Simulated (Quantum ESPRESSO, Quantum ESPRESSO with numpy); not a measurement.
# Band extrema and thermoelectric coefficients of Ca2Ge, part 5 of 5

Aim: where do the bands of Ca2Ge have their extrema, how heavy are electrons and holes, and what Seebeck coefficient follows?

Quantum ESPRESSO 7.5; DFT LDA, scalar-relativistic, plane waves, PseudoDojo norm-conserving pseudopotentials.

So far, gap on the ground-state mesh (eV): step 2 (a first look on a coarse mesh) 0.540; step 3 (relaxing the structure) 0.449. The relaxed cell has a = 7.010 Å (conventional setting).

### 7. Effective masses

Central differences along 13 directions give the curvature at each extremum. Two step lengths are used, which the caption names.

Contents of bands.in:

```
&control
  verbosity = 'high'
   calculation = 'bands'
   prefix = 'x'
   outdir = './tmp'
   pseudo_dir = './pseudo'
/
&system
  nbnd = 26
   ibrav = 0
   nat = 3
   ntyp = 2
   ecutwfc = 78.0
   occupations = 'fixed'
/
&electrons
  diago_full_acc = .true.
  diago_thr_init = 1.0d-9
   conv_thr = 1.0d-12
   mixing_beta = 0.7
   electron_maxstep = 100
/
ATOMIC_SPECIES
 Ca     40.0780  Ca.upf
 Ge     72.6300  Ge.upf
CELL_PARAMETERS angstrom
     0.000000000    3.505170264    3.505170264
     3.505170264    0.000000000    3.505170264
     3.505170264    3.505170264    0.000000000
ATOMIC_POSITIONS crystal
 Ca     0.750000000   0.750000000   0.750000000
 Ca     0.250000000   0.250000000   0.250000000
 Ge     0.000000000   0.000000000   0.000000000
K_POINTS crystal
 159
   0.000000000 -0.500000000 -0.500000000 1
   0.000000000 -0.477685393 -0.477685393 1
   0.022314607 -0.500000000 -0.477685393 1
   0.022314607 -0.477685393 -0.500000000 1
   0.015778810 -0.484221190 -0.468442380 1
  -0.015778810 -0.484221190 -0.500000000 1
   0.015778810 -0.468442380 -0.484221190 1
  -0.015778810 -0.500000000 -0.484221190 1
      [... 151 more points cut here ...]
```

Started as:

```console
OMP_NUM_THREADS=1 mpirun -n 4 pw.x -nk 4 -in bands.in > bands.out
```

Log:

```text
[banner, memory and clock lines left out]
Program PWSCF v.7.5

     Atomic positions and unit cell read from directory:
     ./tmp/x.save/

     Message from routine setup:
     using ibrav=0 with symmetry is DISCOURAGED, use correct ibrav instead

     G-vector sticks info

     bravais-lattice index     =            0
     lattice parameter (alat)  =       9.3675  a.u.
     unit-cell volume          =     581.2379 (a.u.)^3
     number of atoms/cell      =            3
     number of atomic types    =            2
     number of electrons       =        34.00
     number of Kohn-Sham states=           26
     kinetic-energy cutoff     =      78.0000  Ry
     charge density cutoff     =     312.0000  Ry
     Exchange-correlation= SLA  PW   NOGX NOGC
                           (   1   4   0   0   0   0   0)

     celldm(1)=   9.367485  celldm(2)=   0.000000  celldm(3)=   0.000000
     celldm(4)=   0.000000  celldm(5)=   0.000000  celldm(6)=   0.000000

     crystal axes: (cart. coord. in units of alat)
               a(1) = (   0.000000   0.707107   0.707107 )
               a(2) = (   0.707107   0.000000   0.707107 )
               a(3) = (   0.707107   0.707107   0.000000 )

     reciprocal axes: (cart. coord. in units 2 pi/alat)
               b(1) = ( -0.707107  0.707107  0.707107 )
               b(2) = (  0.707107 -0.707107  0.707107 )
               b(3) = (  0.707107  0.707107 -0.707107 )

     PseudoPot. # 1 for Ca read from file:
     ./pseudo/Ca.upf
     Pseudo is Norm-conserving + core correction, Zval = 10.0
     Using radial grid of 1724 points,  6 beta functions with:
                l(1) =   0
                l(2) =   0
                l(3) =   1
                l(4) =   1
                l(5) =   2
                l(6) =   2

     PseudoPot. # 2 for Ge read from file:
     ./pseudo/Ge.upf
     Pseudo is Norm-conserving + core correction, Zval = 14.0
     Using radial grid of 1524 points,  6 beta functions with:
                l(1) =   0
                l(2) =   0
                l(3) =   1
                l(4) =   1
                l(5) =   2
                l(6) =   2

     atomic species   valence    mass     pseudopotential
     Ca               10.00    40.07800     Ca( 1.00)
     Ge               14.00    72.63000     Ge( 1.00)

     48 Sym. Ops., with inversion, found

   Cartesian axes

     site n.     atom                  positions (alat units)
         1        Ca     tau(   1) = (   1.0606602   1.0606602   1.0606602  )
         2        Ca     tau(   2) = (   0.3535534   0.3535534   0.3535534  )
         3        Ge     tau(   3) = (   0.0000000   0.0000000   0.0000000  )

   Crystallographic axes

     site n.     atom                  positions (cryst. coord.)
         1        Ca     tau(   1) = (  0.7500000  0.7500000  0.7500000  )
         2        Ca     tau(   2) = (  0.2500000  0.2500000  0.2500000  )
         3        Ge     tau(   3) = (  0.0000000  0.0000000  0.0000000  )

     number of k points=   159
                       cart. coord. in units 2pi/alat
        k(    1) = (  -0.7071068   0.0000000   0.0000000), wk =   0.0125786
        k(    2) = (  -0.6755492   0.0000000  -0.0000000), wk =   0.0125786
        k(    3) = (  -0.7071068   0.0315576   0.0000000), wk =   0.0125786
        k(    4) = (  -0.7071068   0.0000000   0.0315576), wk =   0.0125786
        k(    5) = (  -0.6847922   0.0223146  -0.0000000), wk =   0.0125786
        k(    6) = (  -0.6847922  -0.0223146  -0.0000000), wk =   0.0125786
        [...]

                       cryst. coord.
        k(    1) = (   0.0000000  -0.5000000  -0.5000000), wk =   0.0125786
        k(    2) = (   0.0000000  -0.4776854  -0.4776854), wk =   0.0125786
        k(    3) = (   0.0223146  -0.5000000  -0.4776854), wk =   0.0125786
        k(    4) = (   0.0223146  -0.4776854  -0.5000000), wk =   0.0125786
        k(    5) = (   0.0157788  -0.4842212  -0.4684424), wk =   0.0125786
        k(    6) = (  -0.0157788  -0.4842212  -0.5000000), wk =   0.0125786
        [...]

     Dense  grid:    54097 G-vectors     FFT dimensions: (  54,  54,  54)

     Dynamical RAM for                 wfc:       2.68 MB

     Dynamical RAM for     wfc (w. buffer):       2.68 MB

     Dynamical RAM for           str. fact:       1.65 MB

     Dynamical RAM for           local pot:       0.00 MB

     Dynamical RAM for          nlocal pot:       5.57 MB

     Dynamical RAM for                qrad:       2.84 MB

     Dynamical RAM for          rho,v,vnew:       6.08 MB

     Dynamical RAM for           G-vectors:       3.51 MB

     Dynamical RAM for          h,s,v(r/c):       0.12 MB

     Dynamical RAM for          <psi|beta>:       0.02 MB

     Dynamical RAM for                 psi:       5.37 MB

     Dynamical RAM for                hpsi:       5.37 MB

     Dynamical RAM for      wfcinit/wfcrot:       5.38 MB

     The potential is recalculated from file :
     ./tmp/x.save/charge-density

     Starting wfcs are   19 randomized atomic wfcs +    7 random wfcs

     Band Structure Calculation
     Davidson diagonalization with overlap

     Computing kpt #:     1  of    40 on this pool

     Computing kpt #:     2  of    40 on this pool

     Computing kpt #:     3  of    40 on this pool

     Computing kpt #:     4  of    40 on this pool

     Computing kpt #:     5  of    40 on this pool

     Computing kpt #:     6  of    40 on this pool

     Computing kpt #:     7  of    40 on this pool

     Computing kpt #:     8  of    40 on this pool

     Computing kpt #:     9  of    40 on this pool

     Computing kpt #:    10  of    40 on this pool

     Computing kpt #:    11  of    40 on this pool

     Computing kpt #:    12  of    40 on this pool

     Computing kpt #:    13  of    40 on this pool

     Computing kpt #:    14  of    40 on this pool

     Computing kpt #:    15  of    40 on this pool

     Computing kpt #:    16  of    40 on this pool

[...]
Computing kpt #:    33  of    40 on this pool

     Computing kpt #:    34  of    40 on this pool

     Computing kpt #:    35  of    40 on this pool

     Computing kpt #:    36  of    40 on this pool

     Computing kpt #:    37  of    40 on this pool

     Computing kpt #:    38  of    40 on this pool

     Computing kpt #:    39  of    40 on this pool

     Computing kpt #:    40  of    40 on this pool

     ethr =  1.00E-09,  avg # of iterations = 67.7

     End of band structure calculation

          k =-0.7071 0.0000 0.0000 (  6782 PWs)   bands (ev):

   -33.5905 -33.5702 -16.0923 -16.0923 -16.0854 -16.0720 -16.0694 -15.0153
   -14.9760 -14.9760 -14.7341 -14.7341 -14.7214  -0.1422   4.4430   6.5487
     6.5487   6.9977   8.2477   9.0086  10.4886  10.4886  10.7248  10.7248
    12.0572  12.5429

          k =-0.6755 0.0000-0.0000 (  6766 PWs)   bands (ev):

   -33.5906 -33.5701 -16.0924 -16.0924 -16.0854 -16.0720 -16.0694 -15.0141
   -14.9757 -14.9757 -14.7343 -14.7343 -14.7224  -0.1465   4.4453   6.5461
     6.5461   7.0099   8.2585   9.0045  10.4806  10.4806  10.7419  10.7419
    12.0564  12.5293

          k =-0.7071 0.0316 0.0000 (  6766 PWs)   bands (ev):

   -33.5904 -33.5703 -16.0923 -16.0923 -16.0854 -16.0720 -16.0694 -15.0151
   -14.9762 -14.9748 -14.7353 -14.7341 -14.7214  -0.1421   4.4499   6.5273
     6.5357   7.0150   8.2664   9.0120  10.4797  10.4873  10.7185  10.7296
    12.0487  12.5451

          k =-0.7071 0.0000 0.0316 (  6766 PWs)   bands (ev):

   -33.5904 -33.5703 -16.0923 -16.0923 -16.0854 -16.0720 -16.0694 -15.0151
   -14.9762 -14.9748 -14.7353 -14.7341 -14.7214  -0.1421   4.4499   6.5273
     6.5357   7.0150   8.2664   9.0120  10.4797  10.4873  10.7185  10.7296
    12.0487  12.5451

     [... levels at further points cut ...]
          k =-0.6707-0.0364-0.0364 (  6770 PWs)   bands (ev):

   -33.5904 -33.5703 -16.0924 -16.0923 -16.0856 -16.0720 -16.0694 -15.0132
   -14.9744 -14.9743 -14.7361 -14.7356 -14.7229  -0.1478   4.4643   6.4633
     6.5445   7.0532   8.3103   9.0122  10.4496  10.4816  10.7362  10.7516
    12.0331  12.5311

     XML data file, pseudopotentials, collected wavefunctions
```

The job ended after 2.2 min (4 MPI ranks of Arm Neoverse V2, shared host; peak memory 0.09 GiB; 8.9 min of CPU time).

This step gave:

- gap: 0.449 eV
- least direct gap at the extrema: 0.449 eV

Principal masses from central differences at 0.008 and 0.03 1/Å; none where several bands meet, where no mass tensor could be fitted or where the gap at the point is too small for a parabola; 0.04 and 0.08 1/Å away from Γ, extrapolated to zero step, since the plane-wave count jumps with k. Band extrema:

| band | point | k1 | k2 | k3 | valleys in the zone | degeneracy | E - E_VBM (eV) | direct gap there (eV) | m1 (m_e) | m2 (m_e) | m3 (m_e) | DOS mass of one valley (m_e) | conductivity mass (m_e) | non-parabolicity (1/eV) |
| --- | --- | --- | --- | --- | --- | --- | --- | --- | --- | --- | --- | --- | --- | --- |
| conduction | X | 0 | -0.5 | -0.5 | 3 | 1 | 0.449 | 0.449 | 0.346 | 0.346 | 0.495 | 0.39 | 0.385 | - |
| conduction | Γ | 0 | 0 | 0 | 1 | 1 | 1.407 | 1.942 | 0.185 | 0.185 | 0.185 | 0.185 | 0.185 | - |
| valence | X | 0 | -0.5 | -0.5 | 3 | 2 | 0 | 0.449 | - | - | - | - | - | - |

Cartesian directions of the cell. Directional masses, by row:

| band | point | branch from the edge | offset from the edge (eV) | m along 100 (m_e) | m along 010 (m_e) | m along 001 (m_e) | m along 110 (m_e) | m along 101 (m_e) | m along 011 (m_e) | m along 111 (m_e) |
| --- | --- | --- | --- | --- | --- | --- | --- | --- | --- | --- |
| conduction | X | 1 | 0 | 0.497 | 0.343 | 0.343 | 0.406 | 0.406 | 0.349 | 0.385 |
| conduction | Γ | 1 | 0 | 0.185 | 0.185 | 0.185 | 0.185 | 0.185 | 0.185 | 0.185 |
| valence | X | 1 | 0 | 2.35 | 0.454 | 0.454 | 0.759 | 0.759 | 20.4 | 5.73 |
| valence | X | 2 | 0 | 2.35 | 0.281 | 0.281 | 0.502 | 0.502 | 0.176 | 0.254 |

Band alignment, in eV, zero at the valence-band maximum:

|  | energy (eV) |
| --- | --- |
| conduction X | 0.45 |
| conduction Γ | 1.41 |
| valence X | 0.00 |
| valence X | 0.00 |

The refined gap is 0.449 eV, within a few meV of the value on the ground-state mesh.

### 8. Transport from the interpolated bands

Boltzmann transport with one relaxation time: doping only moves the chemical potential, and τ drops out of the Seebeck and Hall coefficients.

This step: DFT LDA, scalar-relativistic, plane waves, PseudoDojo norm-conserving pseudopotentials (Quantum ESPRESSO with numpy post-processing).

Numbers from this step:

```
hole density-of-states mass at 300 K     : 8.35 m_e, all valleys
electron density-of-states mass at 300 K : 0.916 m_e, all valleys; rough where light
gap used                                 : 0.449 eV
```

Rigid bands, constant relaxation time; rows that the mesh does not resolve are left out; x, y and z agree. Transport, by row, the first 40 of 48 rows:

| T (K) | doping (cm^-3, + holes) | mu - E_VBM (eV) | S x (uV/K) | sigma/tau x (1/(Ω m s)) | kappa_e/tau x (W/(m K s)) | S² sigma/tau x (W/(m K² s)) | R_H, B along z (cm³/C) | Lorenz number (1e-8 V²/K²) | conductivity mass (m_e) | minority/majority carriers | mean S with tau ~ 1/DOS (uV/K) |
| --- | --- | --- | --- | --- | --- | --- | --- | --- | --- | --- | --- |
| 300 | -1.00e21 | 0.7392 | -38.5 | 3.71e19 | 2.65e14 | 5.49e10 | -0.00615 | 2.38 | 0.759 | 2.30e-13 | -12.2 |
| 300 | -3.00e20 | 0.598 | -70.1 | 1.38e19 | 9.42e13 | 6.76e10 | -0.0205 | 2.28 | 0.614 | 1.80e-10 | -30.5 |
| 300 | -1.00e20 | 0.521 | -120.2 | 5.24e18 | 3.31e13 | 7.57e10 | -0.0621 | 2.11 | 0.538 | 1.10e-8 | -71.9 |
| 300 | -3.00e19 | 0.4678 | -200.1 | 1.69e18 | 9.90e12 | 6.77e10 | -0.208 | 1.95 | 0.5 | 2.80e-7 | -146.3 |
| 300 | -1.00e19 | 0.4323 | -286.5 | 5.79e17 | 3.27e12 | 4.75e10 | -0.623 | 1.88 | 0.487 | 3.30e-6 | -230.3 |
| 300 | -3.00e18 | 0.3986 | -387.2 | 1.76e17 | 9.79e11 | 2.63e10 | -2.08 | 1.86 | 0.482 | 4.10e-5 | -329.8 |
| 300 | -1.00e18 | 0.3695 | -480.7 | 5.87e16 | 3.35e11 | 1.36e10 | -6.23 | 1.9 | 0.48 | 3.80e-4 | -423.2 |
| 300 | -1.00e17 | 0.3105 | -648.1 | 6.18e15 | 1.31e11 | 2.60e9 | -58.2 | 7.06 | - | 0.035 | -616.9 |
| 300 | 1.00e17 | 0.2242 | 792.6 | 2.76e15 | 2.29e11 | 1.74e9 | 13.2 | 27.6 | - | 0.036 | -339.7 |
| 300 | 1.00e18 | 0.1656 | 744.7 | 2.46e16 | 1.27e11 | 1.36e10 | 2.86 | 1.73 | 1.15 | 3.80e-4 | 645.8 |
| 300 | 3.00e18 | 0.1372 | 651.6 | 7.37e16 | 3.17e11 | 3.13e10 | 0.96 | 1.43 | 1.15 | 4.20e-5 | 587 |
| 300 | 1.00e19 | 0.1059 | 548.2 | 2.45e17 | 1.03e12 | 7.37e10 | 0.288 | 1.4 | 1.15 | 3.80e-6 | 487.5 |
| 300 | 3.00e19 | 0.0773 | 453.8 | 7.34e17 | 3.08e12 | 1.51e11 | 0.0962 | 1.4 | 1.15 | 4.20e-7 | 393.4 |
| 300 | 1.00e20 | 0.0453 | 351.1 | 2.42e18 | 1.02e13 | 2.98e11 | 0.029 | 1.41 | 1.16 | 3.60e-8 | 290.6 |
| 300 | 3.00e20 | 0.0145 | 259.2 | 7.04e18 | 3.03e13 | 4.73e11 | 0.00979 | 1.43 | 1.2 | 3.70e-9 | 198.6 |
| 300 | 1.00e21 | -0.0242 | 165.1 | 2.11e19 | 9.54e13 | 5.75e11 | 0.00312 | 1.51 | 1.34 | 2.50e-10 | 103.7 |
| 600 | -1.00e21 | 0.7264 | -75.4 | 3.59e19 | 4.82e14 | 2.04e11 | -0.00622 | 2.24 | 0.784 | 1.70e-6 | -26.4 |
| 600 | -3.00e20 | 0.5769 | -131.1 | 1.29e19 | 1.63e14 | 2.22e11 | -0.0208 | 2.1 | 0.654 | 1.00e-4 | -71.2 |
| 600 | -1.00e20 | 0.4862 | -201.8 | 4.73e18 | 5.83e13 | 1.92e11 | -0.0627 | 2.06 | 0.597 | 0.0018 | -137.8 |
| 600 | -3.00e19 | 0.4114 | -285.4 | 1.52e18 | 2.63e13 | 1.24e11 | -0.202 | 2.88 | 0.569 | 0.025 | -227.4 |
| 600 | -1.00e19 | 0.3592 | -315.8 | 6.33e17 | 2.99e13 | 6.32e10 | -0.467 | 7.86 | - | 0.17 | -302.3 |
| 600 | -3.00e18 | 0.3284 | -259.5 | 3.96e17 | 4.15e13 | 2.67e10 | -0.66 | 17.4 | - | 0.56 | -345.9 |
| 600 | -1.00e18 | 0.3183 | -215.4 | 3.50e17 | 4.60e13 | 1.62e10 | -0.691 | 21.9 | - | 0.82 | -358.8 |
| 600 | -1.00e17 | 0.3137 | -190 | 3.33e17 | 4.80e13 | 1.20e10 | -0.693 | 24.1 | - | 0.98 | -364.3 |
| 600 | 1.00e17 | 0.3127 | -183.9 | 3.29e17 | 4.85e13 | 1.11e10 | -0.693 | 24.5 | - | 0.98 | -365.5 |
| 600 | 1.00e18 | 0.3081 | -154.5 | 3.15e17 | 5.04e13 | 7.52e9 | -0.685 | 26.6 | - | 0.82 | -370.5 |
| 600 | 3.00e18 | 0.2981 | -79.9 | 2.93e17 | 5.38e13 | 1.87e9 | -0.633 | 30.6 | - | 0.56 | -379.9 |
| 600 | 1.00e19 | 0.2683 | 186.2 | 2.88e17 | 5.46e13 | 9.97e9 | -0.277 | 31.7 | - | 0.18 | -385.1 |
| 600 | 3.00e19 | 0.2201 | 437.1 | 4.95e17 | 3.39e13 | 9.45e10 | 0.0641 | 11.4 | 1.76 | 0.028 | -221 |
| 600 | 1.00e20 | 0.1587 | 424.5 | 1.47e18 | 2.02e13 | 2.65e11 | 0.0418 | 2.29 | 1.92 | 0.0026 | 205.4 |
| 600 | 3.00e20 | 0.1007 | 339.9 | 4.30e18 | 3.31e13 | 4.97e11 | 0.015 | 1.28 | 1.97 | 2.90e-4 | 272 |
| 600 | 1.00e21 | 0.0341 | 240 | 1.35e19 | 9.76e13 | 7.79e11 | 0.00474 | 1.2 | 2.08 | 2.40e-5 | 196.6 |
| 900 | -1.00e21 | 0.7044 | -108.7 | 3.41e19 | 6.43e14 | 4.03e11 | -0.00632 | 2.1 | 0.827 | 4.80e-4 | -45.7 |
| 900 | -3.00e20 | 0.5427 | -175.6 | 1.21e19 | 2.48e14 | 3.73e11 | -0.0208 | 2.28 | 0.708 | 0.013 | -108.4 |
| 900 | -1.00e20 | 0.4428 | -222.8 | 4.95e18 | 1.91e14 | 2.46e11 | -0.0523 | 4.29 | - | 0.12 | -176.2 |
| 900 | -3.00e19 | 0.3848 | -203.5 | 2.87e18 | 2.47e14 | 1.19e11 | -0.0826 | 9.57 | - | 0.49 | -223.5 |
| 900 | -1.00e19 | 0.3657 | -173.8 | 2.46e18 | 2.78e14 | 7.42e10 | -0.0893 | 12.6 | - | 0.79 | -238.6 |
| 900 | -3.00e18 | 0.359 | -159.3 | 2.34e18 | 2.89e14 | 5.94e10 | -0.0904 | 13.7 | - | 0.93 | -243.8 |
| 900 | -1.00e18 | 0.3571 | -154.8 | 2.31e18 | 2.92e14 | 5.53e10 | -0.0905 | 14.1 | - | 0.98 | -245.2 |
| 900 | -1.00e17 | 0.3563 | -152.7 | 2.30e18 | 2.93e14 | 5.35e10 | -0.0906 | 14.2 | - | 1 | -245.8 |

Mean of the diagonal. Seebeck coefficient against p-type doping:

| p-type doping (cm^-3) | 300 K (μV/K) | 600 K (μV/K) | 900 K (μV/K) |
| --- | --- | --- | --- |
| 1.0e17 | 793 | -184 | -152 |
| 1.0e18 | 745 | -154 | -150 |
| 3.0e18 | 652 | -79.9 | -145 |
| 1.0e19 | 548 | 186 | -127 |
| 3.0e19 | 454 | 437 | -65.3 |
| 1.0e20 | 351 | 424 | 151 |
| 3.0e20 | 259 | 340 | 316 |
| 1.0e21 | 165 | 240 | 274 |

The density of states has structure finer than the step of the table below, so its rows give means over 0.1 eV, whole bins alone (the curve runs from -1.5 to 1.94 eV). Peaks (eV: height): -0.40: 6.13, -0.14: 12.8, 1.84: 3.25.

The density of states by energy, zero at the valence-band maximum; means over each step:

energy (eV), density of states (states/eV/cell) and a bar:
```
     -1.4        0.9 ###
     -1.3        0.4 ##
     -1.2        1.0 ####
     -1.1        1.1 ####
     -1.0        1.2 ####
     -0.9        1.4 #####
     -0.8        1.6 ######
     -0.7        1.7 ######
     -0.6        1.9 #######
     -0.5        3.2 ############
     -0.4        5.6 ####################
     -0.3        4.6 ################
     -0.2        7.8 ############################
     -0.1        8.4 ##############################
      0.0        1.0 ###
      0.1        0.0 
      0.2        0.0 
      0.3        0.0 
      0.4        0.0 
      0.5        0.1 
      0.6        0.3 #
      0.7        0.5 ##
      0.8        0.7 ###
      0.9        1.0 ###
      1.0        1.5 #####
      1.1        1.7 ######
      1.2        1.5 #####
      1.3        1.4 #####
      1.4        1.4 #####
      1.5        1.4 #####
      1.6        1.4 #####
      1.7        1.7 ######
      1.8        2.8 ##########
```

The hot, lightly doped rows show conduction by both carriers. Its onset is set by the gap, which a semilocal level does not get right.

Settings: bands on 14×14×14 points, 692 star functions (5 a point), sums on 90×90×90; no shift of the gap.

The thermal density-of-states mass of electrons, 0.92 mₑ, differs from 0.81 mₑ from the curvature and the valley count: higher valleys or non-parabolic bands add states within kT.

### 9. Outcome

- gap: 0.449 eV, direct
- valence-band maximum: X
- conduction-band minimum: X
- electron masses (mₑ): 0.346, 0.346, 0.495
- electron valleys: 3
- hole valleys: 3
- hole masses along [100], from the top branch down (mₑ): 2.35, 2.35
- hole masses along [111], from the top branch down (mₑ): 5.73, 0.254
- Seebeck coefficient at 300 K, n-type 1e19 cm⁻³ (x, y, z): -286, -286, -286 µV/K
- Seebeck coefficient at 300 K, p-type 1e19 cm⁻³ (x, y, z): 548, 548, 548 µV/K

In words: Ca2Ge has a direct gap of 0.45 eV at this level, from X to X, with conductivity masses of 0.39 mₑ (from the curvature) for electrons and 1.1 mₑ (thermal average) for holes. The valence top is 2-fold degenerate, so holes have several branches whose masses depend on direction. At 1e20 cm⁻³ and 300 K the power factor over τ is larger for holes, by a factor of 3.9; equal relaxation times are assumed, which favours heavy bands. At low doping and high temperature, carriers excited across this gap cut the Seebeck coefficient and raise the Lorenz number. Semilocal functionals usually give gaps that are too small, and light masses that are too light along with them. Spin–orbit coupling is left out, which can shift and split bands of the heavier elements.

[Launcher and loader lines and one remark on files are left out of these logs.]

[Logs are printed without paths, hosts, clocks, repeated set-up lines and the standing remarks that a program may print on its own settings, such as how far it seeks lower states.]

[Hosts, paths, dates, database ids (printed as entryN), source tags and the programs' standing remarks are cut or masked in the printed files.]
